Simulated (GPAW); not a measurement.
## Dielectric function and optical constants of VO2

Aim: the dielectric function of VO2, and the optical constants that follow from it. The cell comes from an older database entry, whose edges can differ from later determinations, mostly by under a per cent.

Main program and level: GPAW 26.7.0; DFT, PBE, plane-wave PAW (GPAW data sets), scalar-relativistic, RPA, optical limit.

This is a report of a sequence of runs, with most program output left out.

### 1. Starting point

The structure is monoclinic, space group P2/m (No. 10). Conventional cell: a = 4.506 Å, b = 2.899 Å, c = 4.617 Å, α = 90.00°, β = 91.79°, γ = 90.00°. Nearest to V lie 6 O at 1.82 to 1.99 Å. Nearest to V lie 6 O at 1.81 to 2.06 Å. Nearest to O lie 3 V at 1.81 to 1.99 Å. Nearest to O lie 3 V at 1.82 to 2.06 Å. Farther neighbours and most contacts between anions are not listed.

### 2. Ground state

The self-consistent density comes first; it also tells whether there is a gap, which decides the occupations and the need for a Drude term.

This step: DFT, PBE, plane-wave PAW (GPAW data sets), scalar-relativistic, ground state (GPAW 26.7.0).

The input, gs.py:

```python
from ase import Atoms
from ase.dft.bandgap import bandgap
from gpaw import GPAW, PW, FermiDirac

atoms = Atoms(['V', 'V', 'O', 'O', 'O', 'O'],
              cell=[[4.506000000000, 0.000000000000, 0.000000000000],
                    [0.000000000000, 2.899000000000, 0.000000000000],
                    [-0.144218051600, 0.000000000000, 4.614747030300]],
              scaled_positions=[[0.500000000000, 0.500000000000, 0.500000000000],
                                [0.000000000000, 0.000000000000, 0.000000000000],
                                [0.274000000000, 0.000000000000, 0.296000000000],
                                [0.726000000000, 0.000000000000, 0.704000000000],
                                [0.239000000000, 0.500000000000, 0.794000000000],
                                [0.761000000000, 0.500000000000, 0.206000000000]],
              pbc=[True, True, True])
atoms.set_initial_magnetic_moments([2.0, 2.0, 0.0, 0.0, 0.0, 0.0])
atoms.calc = GPAW(mode=PW(400), xc='PBE', kpts={'size': (5, 8, 5), 'gamma': True},
                  occupations=FermiDirac(0.05), maxiter=150, txt='gs.txt')
print('energy (eV)', atoms.get_potential_energy())
print('Fermi level (eV)', atoms.calc.get_fermi_level())
print('valence electrons', atoms.calc.get_number_of_electrons())
print('gap (eV)', bandgap(atoms.calc, output=None)[0])
print('direct gap (eV)', bandgap(atoms.calc, direct=True, output=None)[0])
print('moments', atoms.get_magnetic_moments().round(3).tolist())
atoms.calc.write('gs.gpw')
```

On the command line:

```
$ OMP_NUM_THREADS=1 python gs.py
```

Run time: 2.5 min. Hardware: 1 thread of Arm Neoverse V1, shared host; peak memory 0.25 GiB.

Read-outs, printed or worked out from the files:

| Item | Value |
| --- | --- |
| energy | -43.80 eV |
| Fermi energy | 6.653 eV |
| electrons | 50 |
| site moments | 0.967, 1.076, -0.037, -0.037, -0.042, -0.042 μB |

There are states at the Fermi level within the smearing, so the occupations stay smeared and the carriers get a Drude term.

### 3. Bands for the response

The response needs many more empty bands than the density does.

This step: DFT, PBE, plane-wave PAW (GPAW data sets), scalar-relativistic, bands at fixed density (GPAW 26.7.0).

The input, nscf.py:

```python
from ase.dft.bandgap import bandgap
from gpaw import GPAW, FermiDirac

calc = GPAW('gs.gpw').fixed_density(kpts={'size': (8, 12, 8), 'gamma': True}, nbands=53, convergence={'bands': 47},
                                    occupations=FermiDirac(0.05), txt='nscf.txt')
print('gap (eV)', bandgap(calc, output=None)[0])
print('direct gap (eV)', bandgap(calc, direct=True, output=None)[0])
print('top band over the Fermi level (eV)', min(calc.get_eigenvalues(kpt=k)[46] for k in range(len(calc.get_ibz_k_points()))) - calc.get_fermi_level())
calc.write('full.gpw', mode='all')
```

On the command line:

```
$ OMP_NUM_THREADS=1 python nscf.py
```

The job ended after 9.3 min (1 thread; peak memory 0.71 GiB).

### 4. Dielectric function, RPA

Transitions between filled and empty bands, summed over the zone, give the optical response, so mesh, band count and broadening shape it.

The induced potential is part of this response.

This step: DFT, PBE, plane-wave PAW (GPAW data sets), scalar-relativistic, RPA, optical limit (GPAW 26.7.0).

The input, df.py:

```python
from gpaw.response.df import DielectricFunction

df = DielectricFunction('full.gpw', frequencies={'type': 'nonlinear', 'domega0': 0.03, 'omega2': 8},
                        ecut=50,
                        eta=0.1,
                        nbands=47,
                        rate=0.05,
                        txt='df.txt')
for direction in ['x', 'y', 'z']:
    df.get_dielectric_function(xc='RPA', direction=direction, filename=f'df_{direction}.csv')
```

On the command line:

```
$ OMP_NUM_THREADS=1 python df.py
```

The job ended after 2.2 min (1 thread; peak memory 0.34 GiB).

Some rows of df_x.csv (energy; Re and Im without local fields; Re and Im with them):

```text
0.000000, 2976.622260, -0.000000, 2976.569009, -0.000000
0.460735, -25.564981, 21.901474, -25.710066, 21.935827
0.943989, -3.485835, 7.103065, -3.653020, 7.031336
1.451455, 1.885372, 3.787500, 1.796522, 3.706825
1.984998, 5.909221, 2.612795, 5.764752, 2.522892
2.546682, 9.305970, 5.298212, 9.080388, 4.942275
3.138794, 5.199053, 9.402833, 5.541356, 8.971160
3.763875, 2.898373, 7.507420, 3.453529, 7.646497
4.424758, 1.018999, 6.828901, 1.309779, 7.429890
5.124608, 0.719349, 5.028077, 0.278373, 5.528464
5.866977, 0.968513, 4.861944, 0.346534, 4.726108
6.655862, 0.220320, 4.600240, 0.169966, 4.261588
7.495775, -0.990563, 3.556025, -0.842128, 3.617643
8.391833, -0.828311, 2.271917, -0.913959, 2.499008
9.349861, -0.360791, 1.274141, -0.484301, 1.301238
10.376517, 0.366183, 0.864986, 0.243618, 0.872891
11.479449, 0.915695, 0.884014, 0.797411, 0.871086
12.667487, 1.154598, 1.216961, 1.012767, 1.161355
13.950874, 1.174209, 1.417248, 1.027464, 1.259760
```

Sum at mesh points, not converged in k. Table of Im ε by photon energy; read off at these points:

```csv
photon energy (eV),E ∥ x,E ∥ y,E ∥ z
0.50,19.5,13.4,20.1
1.00,6.58,9.44,6.55
1.50,3.46,3.66,3.30
2.00,2.51,1.65,2.66
2.50,4.52,3.87,4.40
3.00,8.81,6.34,10.1
3.10,9.00,6.50,10.1
3.50,7.74,5.25,8.32
4.00,8.00,5.41,8.50
4.50,7.28,5.76,7.78
5.00,5.94,4.24,6.40
5.50,5.08,4.23,5.41
6.00,4.62,5.63,4.99
6.50,4.34,6.40,4.49
6.76,4.38,7.55,4.50
7.00,4.35,6.87,4.57
7.50,3.61,5.90,3.67
8.00,2.90,4.45,2.95
8.50,2.31,2.47,2.33
9.00,1.64,1.72,1.69
9.50,1.21,1.07,1.21
10.00,0.934,0.621,0.949
10.50,0.827,0.785,0.864
11.00,0.864,0.681,0.974
11.50,0.865,0.590,1.03
12.00,1.10,0.523,1.02
12.50,1.16,0.680,1.10
13.00,1.18,1.03,1.09
13.50,1.21,1.02,1.14
14.00,1.27,0.977,1.19
14.50,1.29,1.37,1.20
```

Values under 1 per cm are given as 1; sum at mesh points, not converged in k. Table of absorption coefficient by photon energy:

```csv
photon energy (eV),E ∥ x (1/cm),E ∥ y (1/cm),E ∥ z (1/cm)
0.492,2.5e5,1.4e5,2.4e5
1.010,2.2e5,2.0e5,2.1e5
1.486,1.5e5,1.6e5,1.4e5
1.985,1.0e5,72186,1.0e5
2.508,1.9e5,1.8e5,1.8e5
3.018,4.6e5,3.6e5,4.9e5
3.510,5.5e5,4.0e5,5.7e5
3.980,6.6e5,4.7e5,6.9e5
4.516,8.1e5,6.1e5,8.4e5
4.981,8.6e5,5.5e5,8.9e5
5.515,8.4e5,5.6e5,8.7e5
6.021,8.9e5,7.8e5,9.4e5
6.494,9.7e5,9.4e5,1.0e6
6.985,1.1e6,1.3e6,1.1e6
7.496,1.1e6,1.4e6,1.2e6
8.026,1.1e6,1.5e6,1.2e6
8.516,1.1e6,1.4e6,1.2e6
9.023,1.0e6,1.2e6,1.1e6
9.483,8.9e5,1.1e6,9.2e5
10.026,6.8e5,7.0e5,7.2e5
10.519,5.6e5,6.0e5,5.9e5
11.029,5.2e5,4.9e5,5.9e5
11.479,5.1e5,4.1e5,6.4e5
12.023,6.0e5,3.1e5,6.0e5
12.504,6.6e5,3.7e5,6.6e5
13.000,6.8e5,5.6e5,6.7e5
13.512,7.4e5,5.9e5,7.1e5
14.040,8.0e5,5.5e5,7.7e5
14.493,8.7e5,7.4e5,8.2e5
```

Sum at mesh points, not converged in k. Im ε, E ∥ x against photon energy; read off at these points:

```csv
photon energy (eV),without local fields,with local fields
0.50,19.4,19.5
1.00,6.67,6.58
1.50,3.54,3.46
2.00,2.60,2.51
2.50,4.83,4.52
3.00,9.25,8.81
3.10,9.44,9.00
3.50,7.80,7.74
4.00,7.74,8.00
4.50,6.65,7.28
5.00,5.31,5.94
5.50,4.85,5.08
6.00,4.90,4.62
6.50,4.66,4.34
7.00,4.55,4.35
7.50,3.55,3.61
8.00,2.73,2.90
8.50,2.13,2.31
9.00,1.59,1.64
9.50,1.19,1.21
10.00,0.910,0.934
10.50,0.822,0.827
11.00,0.876,0.864
11.50,0.877,0.865
12.00,1.13,1.10
12.50,1.20,1.16
13.00,1.24,1.18
13.50,1.31,1.21
14.00,1.43,1.27
14.50,1.43,1.29
```

Sum at mesh points, not converged in k. The loss function −Im 1/ε at q → 0 by energy loss; read off at these points:

```csv
energy loss (eV),E ∥ x,E ∥ y,E ∥ z
0.50,0.0236,0.0738,0.0272
1.00,0.134,0.0994,0.138
1.42,0.221,0.209,0.205
1.50,0.208,0.209,0.180
2.00,0.0619,0.0536,0.0550
2.50,0.0458,0.0546,0.0446
3.00,0.0720,0.0843,0.0620
3.50,0.105,0.120,0.0964
4.00,0.108,0.118,0.103
4.50,0.134,0.136,0.126
5.00,0.168,0.168,0.156
5.50,0.195,0.140,0.183
6.00,0.215,0.134,0.200
6.50,0.230,0.129,0.222
7.00,0.229,0.145,0.217
7.50,0.263,0.164,0.255
8.00,0.320,0.178,0.300
8.50,0.369,0.247,0.358
9.00,0.493,0.349,0.449
9.50,0.745,0.495,0.704
10.00,1.07,1.27,1.04
10.10,1.08,1.58,1.06
10.38,1.06,1.27,1.08
10.50,1.04,1.22,1.05
11.00,0.729,1.11,0.736
11.50,0.614,0.844,0.731
12.00,0.477,0.449,0.609
12.50,0.512,0.317,0.575
13.00,0.478,0.383,0.546
13.50,0.504,0.404,0.520
14.00,0.482,0.327,0.527
14.50,0.544,0.310,0.553
```

Sum at mesh points, not converged in k. The reflectivity at normal incidence by photon energy; read off at these points:

```csv
photon energy (eV),E ∥ x (%),E ∥ y (%),E ∥ z (%)
0.50,76.8,49.6,74.0
1.00,45.0,37.1,43.7
1.50,18.0,19.1,17.1
2.00,19.7,16.9,21.2
2.50,28.2,25.1,28.1
3.00,33.9,28.3,36.5
3.26,34.2,27.5,35.9
3.50,31.8,24.6,33.0
4.00,32.9,25.1,34.1
4.29,34.6,25.8,35.7
4.50,33.9,26.4,35.4
5.00,32.7,21.0,34.2
5.50,29.0,21.0,30.1
6.00,28.1,25.9,29.9
6.50,29.0,28.5,30.9
7.00,30.6,35.3,31.5
7.50,32.6,38.1,33.7
8.00,31.3,44.0,33.9
8.27,32.2,47.3,34.7
8.50,33.3,45.9,34.3
9.00,32.8,43.2,35.3
9.50,26.5,44.0,29.0
10.00,17.0,32.4,19.6
10.50,9.56,13.0,10.8
11.00,5.49,7.68,6.77
11.50,4.47,4.14,7.41
12.00,5.27,1.66,5.70
12.50,6.01,2.38,6.09
13.00,5.93,4.44,5.78
13.50,6.40,4.44,5.96
14.00,6.68,4.14,6.46
14.50,7.58,6.57,6.79
```

At chosen wavelengths:

```csv
wavelength (nm),n x,k x,R (%) x,1/α x,n y,k y,R (%) y,1/α y
1550,1.64,3.134,60.9,39 nm,2.56,1.925,37.5,64 nm
800,1.81,0.891,16.7,71 nm,1.77,0.945,17.3,67 nm
633,2.43,0.520,19.3,97 nm,2.27,0.368,16.2,137 nm
450,3.19,1.177,32.7,30 nm,2.87,0.936,27.6,38 nm
365,2.53,1.636,33.1,18 nm,2.32,1.209,25.7,24 nm
308,2.41,1.664,33.1,15 nm,2.31,1.167,25.0,21 nm
248,1.76,1.687,32.7,12 nm,1.96,1.079,21.0,18 nm
```

A polished face would reflect 23 % of daylight and look faintly blue (CIE x = 0.278, y = 0.298 under D65).

### 5. Summary of results

At this level (PBE, RPA) VO2 is a metal. The mesh is too coarse to trust the carriers' weight, the reflectivity or the colour to better than tens of per cent. A polished face would reflect 23 % of daylight and look faintly blue (CIE x = 0.278, y = 0.298 under D65). The carriers' damping of 0.05 eV is typed, not computed; it shapes the response at the lowest energies. The magnetic state comes from one start and need not be the lowest. In this version of GPAW the matrix elements of the optical limit are incomplete, which can lower ε − 1 by up to a tenth where first-row anions or d states rule, and shift it by more in d metals. GPAW's carrier term has the form −ωp²/(ω + i·rate)², which damps like twice the rate and fails at low energy, so the curves leave the lowest energies out. The sum runs over mesh points 0.18 Å⁻¹ apart with no interpolation, so peaks are partly noise of the mesh, and the Drude plasma energy, a sum over the Fermi surface, isn't converged.

[Machine, clock and banner lines and Python warnings are left out of the logs.]

[Logs are printed without paths, hosts, clocks, repeated set-up lines and the standing remarks that a program may print on its own settings, such as how far it seeks lower states.]

[Hosts, paths, dates, database ids (printed as entryN), source tags and the programs' standing remarks are cut or masked in the printed files.]
